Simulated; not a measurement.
# The substitutional impurity Bi_Si in Si3N4 (P6_3/m) at charge +1, part 2 of 2

One charge state (+1) of a substitutional impurity in Si3N4 (P6_3/m), run in a cell of 126 host atoms with 1 Si taken out and 1 Bi put in.

Plane-wave PAW DFT, PBEsol; relaxation and single points of a defect supercell at fixed charge in a uniform background.

So far: Set-up; Geometry, PBEsol.

**2. Geometry, PBEsol (continued)**

Level of this step: plane-wave PAW DFT, PBEsol; relaxation of all atoms of a defect supercell at fixed charge in a uniform background; PAW set soft_1.

The steps of the relaxation:

| step | energy less that of the first step (eV) | largest force component (eV/Å) |
| --- | --- | --- |
| 1 | 0.0000 | 16.0914 |
| 2 | -9.2210 | 3.6159 |
| 3 | -11.8114 | 0.7595 |
| 4 | -11.9962 | 0.2337 |
| 5 | -12.0087 | 0.0345 |
| 6 | -12.0093 | 0.0140 |

The atoms that moved most (Å, from the sites as typed, ahead of the random displacement, the mean shift of all atoms taken out):

| atom | dx | dy | dz | length |
| --- | --- | --- | --- | --- |
| N62 | 0.261 | -0.211 | 0.000 | 0.335 |
| N113 | -0.068 | 0.176 | 0.241 | 0.306 |
| N71 | -0.069 | 0.176 | -0.240 | 0.305 |
| N67 | -0.122 | -0.136 | 0.000 | 0.182 |
| Si47 | -0.006 | 0.162 | -0.042 | 0.168 |
| Si89 | -0.006 | 0.162 | 0.042 | 0.168 |
| Si52 | 0.048 | -0.158 | 0.000 | 0.165 |
| Si56 | 0.151 | -0.010 | 0.000 | 0.151 |

The largest force component ends at 0.0140 eV/Å, within the tolerance of 0.02 eV/Å. The energy fell by 12.01 eV, counted from the randomly displaced start.

Neighbours of Bi44 at the end:

| atom | distance (Å) |
| --- | --- |
| N113 | 2.015 |
| N71 | 2.015 |
| N62 | 2.022 |
| N67 | 2.045 |
| N83 | 2.860 |
| Si2 | 2.985 |
| Si86 | 2.986 |
| Si56 | 3.051 |

**3. Levels and charges at this geometry**

Defect states can disperse in a cell of this size, so the energy is taken again at a 2×2×2 shifted mesh, on the relaxed structure. This run also reports how far each state near the gap is spread.

The sampling is now a 2×2×2 shifted mesh.

Contents of qp1.point/input.yaml:

```yaml
crystal:
  checkpoint: "../qp1.relax.run"
  host: checkpoint
total_charge: 1
basis:
  ecutwfc: 420
  xc_grid: 2
hamiltonian:
  xc: pbesol
  pseudopotentials: { kind: paw, paw: { folder: soft_1 }, xc_functional: pbe }
kpoints:
  mp_grid: { grid: [2, 2, 2], shift: [0.5, 0.5, 0.5] }
scf:
  occupations: { method: fermi_dirac, width: 0.01 }
  max_iter: 60
output:
  forces: true
  eigenvalues: true
  charged_corrections:
    epsilon: [4.29, 4.29, 4.37]
    static_epsilon: [8.29, 8.29, 8.25]
    defect_position: [0.352834, 0.473222, 0.583333]
  eigenstates: { localisation: true }
  populations: true
  band_densities: [{ bands: [v1, v1] }, { bands: [c1, c1] }]
  write_density: true
  write_potential: true
  volumetric_format: npy
checkpoint:
  read: "../qp1.relax.run"
  write: "../qp1.point.run"
  compress: false
  write_wavefunctions: false
  write_every: 100000
```

Started as:

```console
$ dft run input.yaml --threads 4 --pin off --max-ram 15073MiB --backend cpu --events-out ev --progress --plain --runs-dir out
```

Numbers of over 12 decimals in the logs are rounded to 6 here.

What it wrote:

```text
[...]
crystal.checkpoint: the structure is that of <dir>, a `relax` run, at its step 6: its result, under pbesol at a charge of 1 e; 126 atoms read, 0 with a starting moment; crystal.structure_sha256 for this input is
[...]
Crystal: 126 atoms, lattice volume = 1318.628 Å³
Basis set: ecut = 420 eV, 25805 PW (Γ), exchange–correlation on 180×180×120 points (8 copies of the dense FFT grid, shifted against one another)
Bands: 419, of which v1, the nominal top of the filled ones, is band 293 counted from 1 (292 counted from 0)
Symmetry: 1 space group operations
[...]
k-points: 4 of 8 (time reversal used)
[...]
Stability of the state it starts from, as read at its close in the unpolarized treatment: not read negative (Ritz values of 1 − χ₀K, real part plus size of imaginary part, from 1.1 to 1.6, by its mixing steps under no symmetry)
[...]
iter 1 solved again at ethr=5.70e-8 eV; its pass at ethr=3.10e-3 eV (dr2=3.34e-4 eV) is discarded
[...]
SCF iter   4: F=-72588.909492 eV  HF=-72588.909492 eV  |F-HF|=1.61e-8  |Δ(HF+E_count)|=   4.51e-8  Δρ=1.89e-6  dr2=5.97e-8  ethr=1.71e-11  ⟨swp⟩=15.8  Hψ=12311  notcnv=0
SCF 1 converged in 4 iterations: F = -72588.909492 eV  dr2 = 5.97e-8
[...]
SCF converged after 4 iterations
Free energy (F): -72588.909492 eV
[...]
Internal energy: -72588.909492 eV  (E = F + TS)
E sigma→0 (E₀):  -72588.909492 eV
Fermi energy:    9.073953 eV
[...]
--- Forces (eV/Å), atoms counted from 1 ---
  atom   1  Si     0.00024845    -0.00222372    -0.00114958
  atom   2  Si     0.00317444     0.00307019     0.00294948
  [... 41 atoms left out ...]
  atom  44  Bi     0.00184168    -0.01382412    -0.00020594
  [... 4 atoms left out ...]
  atom  49  Si    -0.00007164     0.00143608     0.00313796
  [... 12 atoms left out ...]
  atom  62  N     -0.00069956    -0.01235749    -0.00020982
  [... 4 atoms left out ...]
  atom  67  N     -0.00126887     0.00079967     0.00269914
  [... 3 atoms left out ...]
  atom  71  N     -0.00153901     0.00725775    -0.00615805
  [... 11 atoms left out ...]
  atom  83  N      0.00118959     0.00126198     0.00017580
  [... 2 atoms left out ...]
  atom  86  Si     0.00249903     0.00498095    -0.00845738
  [... 4 atoms left out ...]
  atom  91  Si     0.00201114     0.00272726    -0.00384635
  [... 21 atoms left out ...]
  atom 113  N     -0.00263213     0.00710943     0.00686667
  [... 13 atoms left out ...]
  max |Σ_I F_I| component: 1.11e-5 eV/Å
[...]
F Makov-Payne    = n/a  (the rows are of the electrons' constant alone; dft place-levels tells what screens the charge)
[...]
--- Band table (eV) ---
[...]
[... further k-points left out ...]
--- Löwdin populations: 126 sites ---
  site symbol       q [e]
     0     Si      2.6369
     1     Si      2.6594
  [... 41 atoms left out ...]
    43     Bi     13.2165
  [... 4 atoms left out ...]
    48     Si      2.6426
  [... 12 atoms left out ...]
    61      N      5.8822
  [... 4 atoms left out ...]
    66      N      5.9095
  [... 3 atoms left out ...]
    70      N      5.8739
  [... 11 atoms left out ...]
    82      N      5.8953
  [... 2 atoms left out ...]
    85     Si      2.6594
  [... 4 atoms left out ...]
    90     Si      2.6426
  [... 21 atoms left out ...]
   112      N      5.8739
  [... 13 atoms left out ...]
  spilling = 0.013825 (of n_electrons = 586.000000)
--- Band densities, each state counted as filled ---
  window                                       electrons  max residual (eV)  cut levels
  bands: [v1, v1]                               2.000000             1.5e-9           0
  bands: [c1, c1]                               2.000000             2.1e-4           0
```

Wall time 3.3 min (4 threads of Intel Xeon Platinum 8259CL at 2.50GHz (Skylake/Cascade Lake), shared host); peak memory 9 GiB.

The column dr2 measures how far the density is from self-consistency, as an energy; F and HF (Harris–Foulkes) agree once it is small.

Under PBEsol at a 2×2×2 shifted mesh the largest force component on this structure is 0.01 eV/Å.

States next to the filling edge at the first k-point, on the run's own zero (eigenstates.tsv). The participation number counts the atoms that a state is spread over, of 126; bands count from 0.

| spin | band | energy (eV) | occupation | participation | largest share on | share |
| --- | --- | --- | --- | --- | --- | --- |
| both | 287 | 7.808 | 2.00 | 19.7 | N22 | 0.10 |
| both | 288 | 7.868 | 2.00 | 58.2 | N23 | 0.03 |
| both | 289 | 7.903 | 2.00 | 32.3 | N24 | 0.07 |
| both | 290 | 8.024 | 2.00 | 29.8 | N21 | 0.07 |
| both | 291 | 8.050 | 2.00 | 70.3 | N19 | 0.03 |
| both | 292 | 8.110 | 2.00 | 47.0 | N103 | 0.05 |
| both | 293 | 9.952 | 0.00 | 7.2 | Bi44 | 0.24 |
| both | 294 | 12.598 | 0.00 | 27.0 | Bi44 | 0.12 |
| both | 295 | 12.723 | 0.00 | 18.2 | Bi44 | 0.18 |
| both | 296 | 12.856 | 0.00 | 81.6 | Si56 | 0.03 |
| both | 297 | 12.936 | 0.00 | 100.2 | Si56 | 0.03 |

Under PBEsol at the first k-point of a 2×2×2 shifted mesh, the highest filled state is spread over 47 of 126 atoms, and the lowest empty one, 1.84 eV above it, is spread over 7 of 126 atoms.

Löwdin populations of the atoms near the centre, and their excess over far atoms of the same element, which can also hold differences between inequivalent host sites (the log counts sites from 0):

| atom | distance from the centre (Å) | electrons | excess |
| --- | --- | --- | --- |
| Bi44 | 0.13 | 13.217 | - |
| N67 | 1.92 | 5.909 | 0.007 |
| N71 | 2.04 | 5.874 | -0.028 |
| N113 | 2.04 | 5.874 | -0.028 |
| N62 | 2.07 | 5.882 | -0.020 |
| Si2 | 2.98 | 2.659 | 0.023 |
| Si86 | 2.98 | 2.659 | 0.023 |
| N83 | 2.99 | 5.895 | -0.007 |

Smooth density of the highest filled band in the ab plane at fractional z = 0.583, through the centre, with atoms of Si and Bi and N within 0.45 Å of it.

Values in units of 1e-2 Å⁻³, 13 rows by 16 columns, each cell a mean:
```
0.0 0.0 0.0 0.0 0.0 0.0 0.0 0.0 0.0 0.1 0.6 0.1 0.0 0.0 0.0 0.0
0.0 0.0 0.0 0.0 0.1 0.0 0.0 0.0 0.0 0.0 0.0 0.0 0.0 0.0 0.2 0.1
0.0 0.0 0.0 0.6 0.6 0.0 0.0 0.0 0.2 0.3 0.0 0.0 0.0 0.2 0.8 0.1
0.3 0.0 0.0 0.2 0.3 0.0 0.0 0.1 0.4 0.2 0.0 0.0 0.0 0.3 0.2 0.1
1.0 0.0 0.0 0.0 0.0 0.0 0.0 0.0 0.0 0.0 0.0 0.0 0.0 0.0 0.0 0.6
0.0 0.0 0.0 0.0 0.0 0.0 0.0 0.0 0.0 0.0 0.0 0.0 0.0 0.0 0.0 0.0
0.0 0.0 0.1 0.5 0.1 0.0 0.0 0.0 0.1 0.1 0.0 0.0 0.0 0.0 0.1 0.1
0.0 0.0 0.2 0.4 0.0 0.0 0.0 0.0 0.1 0.2 0.0 0.0 0.1 0.9 0.7 0.1
0.0 0.0 0.0 0.0 0.0 0.2 0.0 0.0 0.0 0.0 0.0 0.0 0.1 0.1 0.0 0.0
0.0 0.0 0.0 0.0 0.0 0.1 0.0 0.0 0.0 0.0 0.0 0.0 0.0 0.0 0.0 0.0
0.0 0.0 0.0 0.0 0.0 0.0 0.0 0.0 0.2 0.4 0.0 0.0 0.0 0.0 0.2 0.1
0.0 0.0 0.2 0.3 0.1 0.0 0.0 0.0 0.7 0.2 0.0 0.0 0.0 0.1 0.7 0.3
0.0 0.0 0.2 0.1 0.0 0.0 0.0 0.1 0.2 0.0 1.0 0.4 0.0 0.0 0.1 0.0
```
Columns run along a (13.2 Å), rows up along b (13.2 Å). Atoms in or near the plane, at fractional coordinates: Si at (0.02, 0.81), Bi at (0.36, 0.47), Si at (0.69, 0.14), Si at (0.18, 0.20), Si at (0.53, 0.88), Si at (0.86, 0.55), Si at (0.12, 0.65), Si at (0.46, 0.31), Si at (0.79, 0.98), N at (0.00, 0.67), N at (0.33, 0.31), N at (0.67, 0.00), N at (0.20, 0.45), N at (0.55, 0.12) and more.

Smooth density of the lowest empty band in the ab plane at fractional z = 0.583, through the centre, with atoms of Si and Bi and N within 0.45 Å of it.

Ten even steps from '0' (-0.04 Å⁻³) to '9' (0.43 Å⁻³), each cell a mean:
```
0000010000000000000000000000000000000
0000000000000000000000000000000000000
0000000000000000000000000000000000000
0000000000000000000000000000000000000
0000000000000000000000000000000000000
0000000000000000000000000000000000000
0000000000000000000000000000000000000
0000000000000000000000000000000000000
0000000000000000000000000000000000000
0000000000000111111000000000000000000
0000000000001233211100000000000000000
0000111011112222321101000000000000000
0011112264110002311011100000000000000
0011122341121112110111110000000000000
0011111111111111000000000000000000000
0000000000139721000000000000000000000
0000000001247211000000000000000000000
0000000001145211000000000000000000000
0000000011121111000000000000000000000
0000000001111000000000000000000000000
0000000111100000000000000000000000000
0000000121100000000000000000000000000
0000011110000000000000000000000000000
0000111100000000000000000000000000000
```
Columns run along a (13.2 Å), rows up along b (13.2 Å). Atoms in or near the plane, at fractional coordinates: Si at (0.02, 0.81), Bi at (0.36, 0.47), Si at (0.69, 0.14), Si at (0.18, 0.20), Si at (0.53, 0.88), Si at (0.86, 0.55), Si at (0.12, 0.65), Si at (0.46, 0.31), Si at (0.79, 0.98), N at (0.00, 0.67), N at (0.33, 0.31), N at (0.67, 0.00), N at (0.20, 0.45), N at (0.55, 0.12) and more.

Electrostatic potential energy in the ab plane at fractional z = 0.583, through the centre, with atoms of Si and Bi and N within 0.45 Å of it. With pseudopotentials it is smooth inside the atoms' cores, unlike the true potential.

Ten even steps from '0' (-41 eV) to '9' (14 eV), each cell a mean:
```
9999999999999999999887621363463589999
9999999999999999986433677863346899999
8767899999999999863553789987889999999
4324899997688999742336899999999976687
5636899830179999866544799999998510353
3468998401599999997201699999997313752
5578766668999999996236999999999889876
0265333689999999998889999999999999962
2543644799999999999999999999999988741
8743358999999988889999999999997533577
9887899999998644678999999999973463589
9999999877863000379997678999852335899
9999984114620001589730169999876544699
9999861137510025898411599999998300599
9999987898754578876668999999997225899
9999999999863357432479999999999889999
9999999888610153463589999999999999999
9999986546534763335899999999999999999
9999843434889887789999999877889999999
9998525447999999999976885333689998668
9998644457999999997301543643799961038
9999884104999999985114743347999721379
9999972137999999998789875468876667999
9999987789999999999999851036433379999
```
Columns run along a (13.2 Å; values clipped at the 3rd and 97th percentile), rows up along b (13.2 Å). Atoms in or near the plane, at fractional coordinates: Si at (0.02, 0.81), Bi at (0.36, 0.47), Si at (0.69, 0.14), Si at (0.18, 0.20), Si at (0.53, 0.88), Si at (0.86, 0.55), Si at (0.12, 0.65), Si at (0.46, 0.31), Si at (0.79, 0.98), N at (0.00, 0.67), N at (0.33, 0.31), N at (0.67, 0.00), N at (0.20, 0.45), N at (0.55, 0.12) and more.

**4. Summary of results**

```yaml
charge: +1
total_moment: none, the run has no spin polarisation
energy_gained_in_the_first_finished_relaxation_of_this_state_as_set_up: 12.01 eV, from the randomly displaced start
largest_displacement_from_the_ideal_sites: 0.34 Å
neighbours_of_bi44: N 2.01, N 2.01, N 2.02, N 2.04, N 2.86, Si 2.99, Si 2.99 Å
correction_by_place_levels_image_charge_and_alignment_pbesol: 0.43 eV
move_of_bi44_off_its_site: 0.13 Å
highest_filled_state_at_the_first_k_point: spread over 47 of 126 atoms
lowest_empty_state_at_the_first_k_point: 1.84 eV above it, spread over 7 of 126 atoms
```

**Reading.** At charge +1 the cell relaxes by 12.01 eV from its start (a figure that depends in part on that start) in its first finished relaxation; after the last one (PBEsol) atoms stand up to 0.34 Å from the ideal sites; at the first k-point the highest filled state is spread over 47 of 126 atoms and the lowest empty one lies 1.84 eV above it. place-levels (PBEsol) holds charge +1 at 0 μB (lowest) and 2 μB (1.61 eV over the lowest), and puts (+1/0) at 1.32 eV (no change of the lowest state) above the valence top, with a gap of 4.19 eV. The energy fell by 12.009 eV from the randomly displaced start; against the sites as typed, N62 ends farthest off, by 0.34 Å, once the mean shift is taken out. Against a neutral run at the same places, place-levels reads the difference in charge as narrow (1.20 Å where it is widest against the cell, wide from 1.51 Å); the carrier so read can be that of either run. Limits: the images are only 8.7 Å apart; PBEsol makes the gap too small and tends to spread out bound carriers; spin–orbit coupling, which can matter with heavy atoms, is left out.

[Logs are printed without paths, hosts, clocks, repeated set-up lines and the standing remarks that a program may print on its own settings, such as how far it seeks lower states.]

[Hosts, paths, dates, database ids (printed as entryN), source tags and the programs' standing remarks are cut or masked in the printed files.]

[A defect's name tells the site on which it was built; relaxed atoms can leave that site.]

[For some hosts the program warned that the k-mesh of the response run may be too coarse for force constants and the static dielectric constant; such warnings are not shown here.]
